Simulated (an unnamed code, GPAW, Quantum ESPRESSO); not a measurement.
# Monolayer T-SnO2: surface electronic structure, part 2 of 8

How far below the vacuum do the levels of monolayer T-SnO2 lie, and where along the normal do they sit? Spin–orbit coupling is left out of the bands unless a step names it.

unnamed code, Quantum ESPRESSO 7.5 and GPAW 26.7.0; DFT, LDA, plane-wave PAW, default files, scalar-relativistic (the session's first sound run).

So far, gap on the k-mesh (eV): step 2 (the crystal that the slab is cut from) 1.96.

**4. Bands by layer (continued)**

A(k,E), total over k along the path and E. Zero: valence-band maximum.

Ten even steps from '0' (0.01 eV⁻¹) to '9' (4.42 eV⁻¹), each cell a mean:
```
000000210000000000220000000000
000000021000000002000000000000
000000002100000020000000000000
000000000220001300000000000000
000000000013232000000000000000
000000000000000000000000000000
000000000000000000000000000000
000000000000000000000000000000
000000000000000000000000000000
543333221000000011222222233345
233333333444344665555555544332
000001356668986321112333200000
000023210147775332221100132000
002310013530002541000000001300
331002323100000133320000000033
001331131001110002213333210000
653112200132223200132000123566
013331002200000130001333333210
000000021000000002000000000000
000000210000000000300000000000
000013000000000000022000000000
001320000000000000001332210000
```
Columns: k along the path (Å⁻¹) from 0 to 3.07; rows upwards: E (eV) from -6.42 to 5.02.

A(k,E), top over k along the path and E. Zero: valence-band maximum.

Ten even steps from '0' (0.000 eV⁻¹) to '9' (0.207 eV⁻¹), each cell a mean:
```
000000210000000000210000000000
000000022000000013000000000000
000000003200000140000000000000
000000000330002500000000000000
000000000037674000000000000000
000000000000210000000000000000
000000000000000000000000000000
000000000000000000000000000000
000000000000000000000000000000
987776642100000123555555567789
567776557777577887655666676765
000012355557975422234677510000
000022110134344345553211252000
002210024530002421000000002300
331003433100000142110000000033
001441120002320003311111100000
663112200255445300132000012466
112221002200000230002333333210
000000021000000002000000000000
000000200000000000200000000000
000002000000000000011000000000
000110000000000000001221100000
```
Columns: k along the path (Å⁻¹) from 0 to 3.07; rows upwards: E (eV) from -6.42 to 5.02.

A(k,E), middle over k along the path and E. Zero: valence-band maximum.

Ten even steps from '_' (0.00 eV⁻¹) to '@' (0.89 eV⁻¹), each cell a mean:
```
____________--::____________________==--____________________
______________--::______________..--..______________________
________________::::__________..--__________________________
__________________--::______::==____________________________
____________________::++==++--______________________________
________________________..__________________________________
____________________________________________________________
____________________________________________________________
____________________________________________________________
++++========--::..______________..::::--------------====++++
----======------====++++--==++****++====================----
__________..::==++++**##@@%%++--::....::::--====--__________
________..::..____..==**++**++--------::::....__..--::______
____..::..____..==**==______--**==::________________..::____
::::..____--==--==::__________..======--________________::::
____::====::..--..____::--::______----::========--::________
@@%%++....----..__::++==----++--____..==::____....--++##@@@@
..::====--..____----__________::==______::====----====--....
______________==::______________..==..______________________
____________==..__________________..==..____________________
________::++..________________________==--__________________
____::++==______________________________::++++====::..______
```
Columns: k along the path (Å⁻¹) from 0 to 3.07; rows upwards: E (eV) from -6.42 to 5.02.

Peaks of A(k,E) at the labelled points: for each region the eleven nearest the zero at most, each over 6 % of that point's highest, and the highest may be left out; weight and spread sum the levels within three half widths or 0.3 eV, so near peaks share levels. Peaks of the spectral function:

| point | weight on | E (eV) | A (1/eV) | weight near the peak | rms spread of levels (eV) |
| --- | --- | --- | --- | --- | --- |
| K | total | -3.65 | 7.924 | 2 | 0 |
| K | total | -2.63 | 4.025 | 1 | 0 |
| K | total | -0.11 | 7.893 | 2 | 0 |
| K | top | -3.65 | 0.385 | 0.097 | 0 |
| K | top | -2.63 | 0.172 | 0.043 | 0 |
| K | top | -0.11 | 0.717 | 0.182 | 0 |
| K | middle | -3.65 | 2.269 | 0.574 | 0 |
| K | middle | -2.63 | 0.513 | 0.125 | 0 |
| K | middle | -0.11 | 1.779 | 0.451 | 0 |
| Γ | total | -3.31 | 3.99 | 1 | 0 |
| Γ | total | -1.33 | 8.199 | 2 | 0 |
| Γ | total | -0.87 | 8.964 | 3 | 0.077 |
| Γ | total | -0.73 | 5.781 | 3 | 0.077 |
| Γ | total | 2.53 | 3.978 | 1 | 0 |
| Γ | top | -3.31 | 0.385 | 0.097 | 0 |
| Γ | top | -1.33 | 0.202 | 0.047 | 0 |
| Γ | top | -0.71 | 0.531 | 0.17 | 0.073 |
| Γ | top | 2.53 | 0.402 | 0.101 | 0 |
| Γ | middle | -3.31 | 1.273 | 0.32 | 0 |
| Γ | middle | -1.33 | 1.325 | 0.32 | 0 |
| Γ | middle | -0.87 | 1.723 | 0.659 | 0.081 |
| Γ | middle | -0.71 | 1.475 | 0.659 | 0.081 |
| Γ | middle | 2.53 | 1.209 | 0.304 | 0 |
| M | total | -4.27 | 3.995 | 1 | 0 |
| M | total | -3.19 | 4.013 | 1 | 0 |
| M | total | -1.11 | 4.04 | 1 | 0 |
| M | total | -0.39 | 4.389 | 2 | 0.121 |
| M | total | -0.17 | 4.349 | 2 | 0.121 |
| M | top | -4.27 | 0.203 | 0.051 | 0 |
| M | top | -3.19 | 0.085 | 0.021 | 0 |
| M | top | -1.11 | 0.39 | 0.097 | 0 |
| M | top | -0.39 | 0.166 | 0.136 | 0.1 |
| M | top | -0.15 | 0.432 | 0.136 | 0.1 |
| M | middle | -4.27 | 0.96 | 0.24 | 0 |
| M | middle | -3.19 | 1.059 | 0.264 | 0 |
| M | middle | -1.11 | 0.954 | 0.237 | 0 |
| M | middle | -0.39 | 0.622 | 0.411 | 0.112 |
| M | middle | -0.15 | 1.181 | 0.411 | 0.112 |

The DOS has structure finer than the step of the table below, so its rows give means over 1 eV, whole bins alone (the curve runs from -22.2 to 10.7 eV). Peaks (eV: height): total -19.4: 20.3, -14.8: 3.72, -1.3: 4.22, -0.1: 6.61; O 2p -4.0: 2.38, -3.5: 1.94, -1.3: 3.83, -0.1: 6.46; Sn 5p 6.8: 0.802, 7.4: 1.13, 9.0: 1.14, 10.1: 1.23; Sn 5s -6.4: 0.880, 5.0: 0.522, 5.5: 1.04, 5.8: 0.601; O 2s -20.2: 0.614, -17.0: 0.762, -16.7: 1.24, -14.8: 2.84.

Table of DOS by E, zero at the valence-band maximum; means over each step; values in states/eV/cell:

```csv
E (eV),total,O 2p,Sn 5p,Sn 5s,O 2s,Sn 4d
-21,0.0347,3.4e-4,1.2e-4,2.3e-4,0.00576,0.0283
-20,4.77,0.0618,0.0424,0.0199,0.337,4.31
-19,5.19,0.0239,0.00787,0.00121,0.0110,5.15
-18,0.214,0.00330,0.0148,0.0477,0.118,0.0295
-17,1.11,0.0200,0.212,0.102,0.700,0.0735
-16,0.791,0.00994,0.150,0.00899,0.563,0.0562
-15,1.83,0.0105,0.130,0.0235,1.40,0.260
-14,0.0497,4.3e-4,1.0e-3,0.00193,0.0375,0.00867
-13,0,0,0,0,0,0
-12,0,0,0,0,0,0
-11,0,0,0,0,0,0
-10,0,0,0,0,0,0
-9,0,0,0,0,0,0
-8,0,0,0,0,0,0
-7,0.314,0.165,5.2e-5,0.138,0.00784,8.1e-4
-6,0.947,0.505,0.00192,0.373,0.0581,0.00409
-5,0.445,0.243,0.00170,0.141,0.0558,0.00121
-4,1.81,1.27,0.340,0.0579,0.105,0.00896
-3,1.74,1.37,0.267,0.0120,0.0617,0.0102
-2,1.33,1.14,0.140,0.00184,0.0229,0.00838
-1,2.45,2.29,0.0835,0.00299,0.0234,0.0246
0,2.96,2.88,0.0151,0.00370,0.00227,0.0216
1,0,0,0,0,0,0
2,0.00591,0.00178,0,0.00301,8.9e-4,0
3,0.145,0.0489,0.00527,0.0646,0.0208,2.4e-4
4,0.298,0.115,0.0162,0.121,0.0359,3.3e-4
5,0.760,0.323,0.0146,0.351,0.0398,7.5e-4
6,1.04,0.384,0.174,0.398,0.0459,7.3e-4
7,0.861,0.0762,0.646,0.00654,0.0991,6.4e-4
8,0.881,0.0705,0.482,0.00545,0.0608,3.8e-4
9,1.89,0.157,0.680,0.0487,0.0548,7.1e-4
10,2.13,0.214,0.667,0.0194,0.0520,5.0e-4
```

Sums over each group's atoms; a table of it gives point samples, which can step over narrow peaks. The DOS of the group by E, zero at the valence-band maximum; values in states/eV:

```
E (eV)  layer 1: O 2p  layer 3: O 2p  layer 2: Sn 5p  layer 2: Sn 5s  layer 1: O 2s  layer 3: O 2s  layer 2: Sn 4d
   -21              0              0               0               0              0              0               0
   -20         0.0215         0.0215          0.0379          0.0165          0.167          0.167            2.59
   -19         7.0e-4         7.0e-4         0.00116          2.1e-4         5.7e-4         5.7e-4            1.01
   -18         5.3e-5         5.3e-5          1.8e-4         0.00198        0.00210        0.00210         0.00122
   -17        0.00892        0.00892           0.183          0.0925          0.291          0.291          0.0598
   -16        0.00345        0.00345          0.0925         0.00575          0.171          0.171          0.0444
   -15        0.00484        0.00484           0.160          0.0103          0.733          0.733           0.260
   -14              0              0               0               0              0              0               0
   -13              0              0               0               0              0              0               0
   -12              0              0               0               0              0              0               0
   -11              0              0               0               0              0              0               0
   -10              0              0               0               0              0              0               0
    -9              0              0               0               0              0              0               0
    -8              0              0               0               0              0              0               0
    -7        0.00275        0.00275               0         0.00490         2.4e-5         2.4e-5               0
    -6          0.244          0.244         0.00217           0.350         0.0329         0.0329         0.00354
    -5         0.0811         0.0811         0.00154          0.0920         0.0185         0.0185          8.8e-4
    -4           1.01           1.01           0.577          0.0898         0.0776         0.0776          0.0129
    -3          0.811          0.811           0.318         0.00340         0.0312         0.0312          0.0132
    -2          0.463          0.463           0.108         0.00219        0.00692        0.00692         0.00677
    -1          0.636          0.636          0.0658         0.00234        0.00899        0.00899          0.0119
     0           1.75           1.75          0.0132         0.00618        0.00159        0.00159          0.0188
     1              0              0               0               0              0              0               0
     2              0              0               0               0              0              0               0
     3         0.0242         0.0242         0.00436          0.0680         0.0109         0.0109          2.6e-4
     4         0.0124         0.0124         0.00359          0.0261        0.00397        0.00397          7.3e-5
     5          0.180          0.180          0.0238           0.375         0.0301         0.0301          8.3e-4
     6          0.201          0.201           0.128           0.426         0.0173         0.0173          5.2e-4
     7         0.0319         0.0319           0.573         0.00845         0.0434         0.0434          6.0e-4
     8         0.0367         0.0367           0.467         0.00167         0.0259         0.0259          4.2e-4
     9          0.103          0.103           0.861          0.0425         0.0372         0.0372          8.8e-4
    10          0.166          0.166           0.921         0.00926         0.0372         0.0372          7.1e-4
```

Simulated valence spectra by photon energy, shown to 13 eV, since a deeper line would dwarf them at some energies; the 100 % can be that line's tail at the edge; this run's widths, added to any smearing of the DOS itself: Gaussian 0.15 eV, Lorentzian 0.05 eV plus 0.03 an eV of depth. The intensity by binding energy, zero at the valence-band maximum; values in % of the maximum within 13 eV:

| binding energy (eV) | 21.2 eV | 100 eV | 150 eV | 1486.7 eV | 9251.7 eV |
| --- | --- | --- | --- | --- | --- |
| -1 | 0.615 | 0.665 | 0.657 | 2.47 | 0.419 |
| 0 | 70.0 | 70.1 | 70.1 | 47.0 | 4.51 |
| 1 | 25.6 | 25.7 | 25.8 | 30.3 | 5.83 |
| 2 | 18.8 | 18.5 | 18.7 | 27.3 | 7.48 |
| 3 | 29.8 | 29.4 | 30.3 | 58.5 | 18.8 |
| 4 | 33.9 | 34.0 | 36.1 | 97.5 | 42.6 |
| 5 | 4.14 | 5.20 | 5.93 | 30.4 | 21.9 |
| 6 | 8.57 | 10.5 | 11.8 | 67.8 | 62.3 |
| 7 | 1.79 | 2.19 | 2.38 | 17.6 | 14.0 |
| 8 | 0.286 | 0.504 | 0.507 | 7.71 | 2.31 |
| 9 | 0.142 | 0.388 | 0.374 | 8.18 | 1.57 |
| 10 | 0.0897 | 0.402 | 0.389 | 9.87 | 1.57 |
| 11 | 0.0632 | 0.495 | 0.497 | 12.8 | 1.89 |
| 12 | - | 0.711 | 0.769 | 18.0 | 2.65 |

Maxima picked by a test of local sharpness, so broad peaks and shoulders can be missing; peaks within 0.45 eV of a curve's cut are left out. Valence peaks, by row, the first 40 of 55 rows:

| photon energy (eV) | binding energy (eV) | height (% of the maximum within 13 eV) | main shell | its share (%) |
| --- | --- | --- | --- | --- |
| 21.2 | 6.415 | 12.76 | O 2p | 99.83 |
| 21.2 | 5.365 | 6.187 | O 2p | 99.14 |
| 21.2 | 3.965 | 34.99 | O 2p | 91.24 |
| 21.2 | 3.515 | 31.33 | O 2p | 92.81 |
| 21.2 | 2.315 | 25.41 | O 2p | 95.16 |
| 21.2 | 1.265 | 56.36 | O 2p | 97.96 |
| 21.2 | 0.4145 | 83.04 | O 2p | 99.76 |
| 21.2 | 0.1145 | 100 | O 2p | 99.82 |
| 100 | 19.46 | 84.05 | Sn 4d | 95.45 |
| 100 | 16.61 | 16.36 | O 2s | 84.52 |
| 100 | 14.81 | 30.05 | O 2s | 87.49 |
| 100 | 6.415 | 15.1 | O 2p | 84.07 |
| 100 | 5.365 | 7.838 | O 2p | 78 |
| 100 | 3.965 | 35 | O 2p | 90.89 |
| 100 | 3.515 | 31.78 | O 2p | 91.17 |
| 100 | 2.315 | 25 | O 2p | 96.36 |
| 100 | 1.265 | 56.5 | O 2p | 97.37 |
| 100 | 0.4145 | 83.32 | O 2p | 99.07 |
| 100 | 0.1145 | 100 | O 2p | 99.47 |
| 150 | 16.61 | 23.86 | O 2s | 96.66 |
| 150 | 14.81 | 44.46 | O 2s | 98.63 |
| 150 | 6.415 | 16.86 | O 2p | 75.48 |
| 150 | 5.365 | 8.996 | O 2p | 68.11 |
| 150 | 3.965 | 37.13 | O 2p | 85.87 |
| 150 | 3.515 | 33.54 | O 2p | 86.6 |
| 150 | 2.315 | 25.47 | O 2p | 94.82 |
| 150 | 1.265 | 57.25 | O 2p | 96.32 |
| 150 | 0.4145 | 82.98 | O 2p | 99.71 |
| 150 | 0.1145 | 100 | O 2p | 99.7 |
| 1487 | 19.46 | 4419 | Sn 4d | 99.23 |
| 1487 | 17.51 | 301.2 | Sn 4d | 64.77 |
| 1487 | 16.71 | 284.9 | O 2s | 50.64 |
| 1487 | 14.81 | 483.1 | O 2s | 58.29 |
| 1487 | 6.415 | 100 | Sn 5s | 73.93 |
| 1487 | 5.365 | 48.23 | Sn 5s | 56.06 |
| 1487 | 4.565 | 41.78 | Sn 5s | 40.75 |
| 1487 | 3.965 | 99.67 | Sn 5p | 36.2 |
| 1487 | 3.515 | 82.79 | Sn 5p | 32.03 |
| 1487 | 2.315 | 41.32 | Sn 5p | 35.03 |
| 1487 | 1.665 | 33.71 | Sn 5p | 29.57 |

From the valence-band maximum. The planar mean, electrostatic potential by z:

z (Å), planar mean, electrostatic potential (eV) and a bar from the least value:
```
      0.0       8.46 ##############################
      0.5       8.46 ##############################
      1.0       8.46 ##############################
      1.5       8.46 ##############################
      2.0       8.46 ##############################
      2.5       8.46 ##############################
      3.0       8.46 ##############################
      3.5       8.46 ##############################
      4.0       8.46 ##############################
      4.5       8.46 ##############################
      5.0       8.46 ##############################
      5.5       8.45 ##############################
      6.0       8.36 ##############################
      6.5       7.86 #############################
      7.0       4.18 #####################
      7.5      -4.79 ###
      8.0      -6.37 
      8.5      -0.70 ###########
      9.0      -5.92 #
      9.5      -5.29 ##
     10.0       3.62 ####################
     10.5       7.80 #############################
     11.0       8.35 ##############################
     11.5       8.44 ##############################
     12.0       8.46 ##############################
     12.5       8.46 ##############################
     13.0       8.46 ##############################
     13.5       8.46 ##############################
     14.0       8.46 ##############################
     14.5       8.46 ##############################
     15.0       8.46 ##############################
     15.5       8.46 ##############################
     16.0       8.46 ##############################
     16.5       8.46 ##############################
```

The intensity has structure finer than the step of the table below, so its rows give means over 1 eV, whole bins alone (the curve runs from -22.2 to 1.41 eV). Peaks (eV: height): O K -0.3: 99.5; O K, E along x -3.4: 50.5, -0.6: 74.4; O K, E along y -3.4: 50.5, -0.6: 74.4; O K, E along z -0.2: 176.

Shapes are the site's partial DOS without matrix elements, which overweights lines from ligand s bands. Intensity against emission energy less the core level's binding energy, zero at the valence-band maximum; means over each step; values in % of the unpolarised maximum:

| emission energy less the core level's binding energy (eV) | O K | O K, E along x | O K, E along y | O K, E along z |
| --- | --- | --- | --- | --- |
| -21 | 0.339 | 0.275 | 0.275 | 0.466 |
| -20 | 1.12 | 1.05 | 1.05 | 1.26 |
| -19 | 0.824 | 0.866 | 0.866 | 0.741 |
| -18 | 0.349 | 0.264 | 0.264 | 0.518 |
| -17 | 0.494 | 0.287 | 0.287 | 0.907 |
| -16 | 0.393 | 0.281 | 0.281 | 0.617 |
| -15 | 0.314 | 0.334 | 0.334 | 0.274 |
| -14 | 0.192 | 0.217 | 0.217 | 0.142 |
| -13 | 0.133 | 0.146 | 0.146 | 0.107 |
| -12 | 0.148 | 0.166 | 0.166 | 0.113 |
| -11 | 0.186 | 0.213 | 0.213 | 0.131 |
| -10 | 0.255 | 0.300 | 0.300 | 0.164 |
| -9 | 0.398 | 0.487 | 0.487 | 0.221 |
| -8 | 0.915 | 1.20 | 1.20 | 0.347 |
| -7 | 6.65 | 9.39 | 9.39 | 1.15 |
| -6 | 12.8 | 17.7 | 17.7 | 2.99 |
| -5 | 11.4 | 13.9 | 13.9 | 6.40 |
| -4 | 33.9 | 39.2 | 39.2 | 23.4 |
| -3 | 40.1 | 47.3 | 47.3 | 25.6 |
| -2 | 39.4 | 44.4 | 44.4 | 29.5 |
| -1 | 69.5 | 64.5 | 64.5 | 79.6 |
| 0 | 71.3 | 39.9 | 39.9 | 134 |

Window up to 10.7 eV. Shell moments, by row:

```csv
element,shell,occupied states an atom,centre of occupied part (eV),rms width of occupied part (eV),centre up to the window's top (eV),rms width up to the window's top (eV)
O,2s,1.756,-15.05,3.938,-12.7,7.802
O,2p,5,-2.209,2.618,-1.106,3.892
Sn,5s,0.9361,-8.265,4.85,-1.091,7.708
Sn,5p,1.407,-8.373,6.701,2.796,8.909
Sn,4d,9.994,-19.25,1.807,-19.24,1.888
```

Shapes are the site's partial DOS without matrix elements, which overweights lines from ligand s bands. Emission peaks, by row:

```csv
line,energy (eV),height (%)
O K,-6.265,14.36
O K,-3.415,43.19
O K,-0.3145,100
"O K, E along x",-6.265,20.19
"O K, E along x",-3.365,50.49
"O K, E along x",-0.5645,74.39
"O K, E along y",-6.265,20.19
"O K, E along y",-3.365,50.49
"O K, E along y",-0.5645,74.39
"O K, E along z",-3.565,29.17
"O K, E along z",-0.2145,176.1
```

The spectra weight each projected shell by its atomic cross section (Dirac–Hartree–Slater) and angular factor, for linear light with the analyser at 10° from the polarisation. Broadening, on top of any smearing of the DOS itself: a Gaussian of 0.15 eV and a Lorentzian of 0.05 eV plus 0.03 times the binding energy (full widths), Fermi edge at 77 K. Each atom is damped by exp[−depth/(λ cos θ)], θ = 75° from the normal, λ from the universal curve. Curves are cut 10 eV under the photon energy, above any shell that the free atom's threshold puts out of reach, or at the lower edge of the window: 11.2 eV at 21.2 eV, 22.2 eV at 100 eV, 22.2 eV at 150 eV, 22.2 eV at 1486.7 eV and 22.2 eV at 9251.7 eV. Dipole terms alone, which is rough above 3 keV; no background, satellites or final-state effects.

How the area divides among the shells (%):

```csv
shell,21.2 eV,100 eV,150 eV,1486.7 eV,9251.7 eV
O 2s,0.0,18.9,37.6,10.2,17.1
O 2p,97.1,49.3,58.9,1.0,0.2
Sn 5s,0.0,0.5,1.2,1.7,16.9
Sn 5p,2.9,0.1,0.3,1.4,6.1
Sn 4d,0.0,31.2,2.0,85.7,59.7
```

Regions along c: top from 10.0 to 13.5 Å, middle from 7.9 to 9.1 Å.

States with weight above 0.08 nearest the zero at K of the zone, within the window kept, -6.7 to 5.0 eV (levels that the program groups as degenerate share a row):

```csv
E (eV),"weight, total","weight, top","weight, middle"
-3.66,2.00,0.10,0.57
-2.64,1.00,0.04,0.12
-0.12,2.00,0.18,0.45
```

States with weight above 0.08 nearest the zero at Γ of the zone, within the window kept, -6.7 to 5.0 eV (levels that the program groups as degenerate share a row):

```
E (eV)  weight, total  weight, top  weight, middle
 -3.32           1.00         0.10            0.32
 -1.34           2.00         0.05            0.32
 -0.87           2.00         0.05            0.37
 -0.71           1.00         0.12            0.29
  2.52           1.00         0.10            0.30
```

States with weight above 0.08 nearest the zero at M of the zone, within the window kept, -6.7 to 5.0 eV (levels that the program groups as degenerate share a row):

| E (eV) | weight, total | weight, top | weight, middle |
| --- | --- | --- | --- |
| -6.45 | 1.00 | 0.03 | 0.35 |
| -4.27 | 1.00 | 0.05 | 0.24 |
| -3.20 | 1.00 | 0.02 | 0.26 |
| -1.11 | 1.00 | 0.10 | 0.24 |
| -0.41 | 1.00 | 0.03 | 0.12 |
| -0.16 | 1.00 | 0.11 | 0.29 |

The largest force component on a free atom is 0.017 eV/Å, so the atoms are at rest for these settings too.

Run time: 1.8 s on 8 threads of Intel Xeon Platinum 8581C at 2.10GHz (Emerald Rapids), shared host (unnamed code, SCF, states at listed k-points, fields at the nuclei and DOS, LDA, SnO2, 3 atoms, k-mesh 12×12×1, cutoff 420 eV).

(Part 2 of 8 ends here.)

[Logs are printed without paths, hosts, clocks, repeated set-up lines and the standing remarks that a program may print on its own settings, such as how far it seeks lower states.]

[Hosts, paths, dates, database ids (printed as entryN), source tags and the programs' standing remarks are cut or masked in the printed files.]

[Maps of the electrostatic potential energy from the unnamed code leave out the sawtooth potential of an applied field or a dipole correction, so their vacuum need not be flat; work functions include it.]
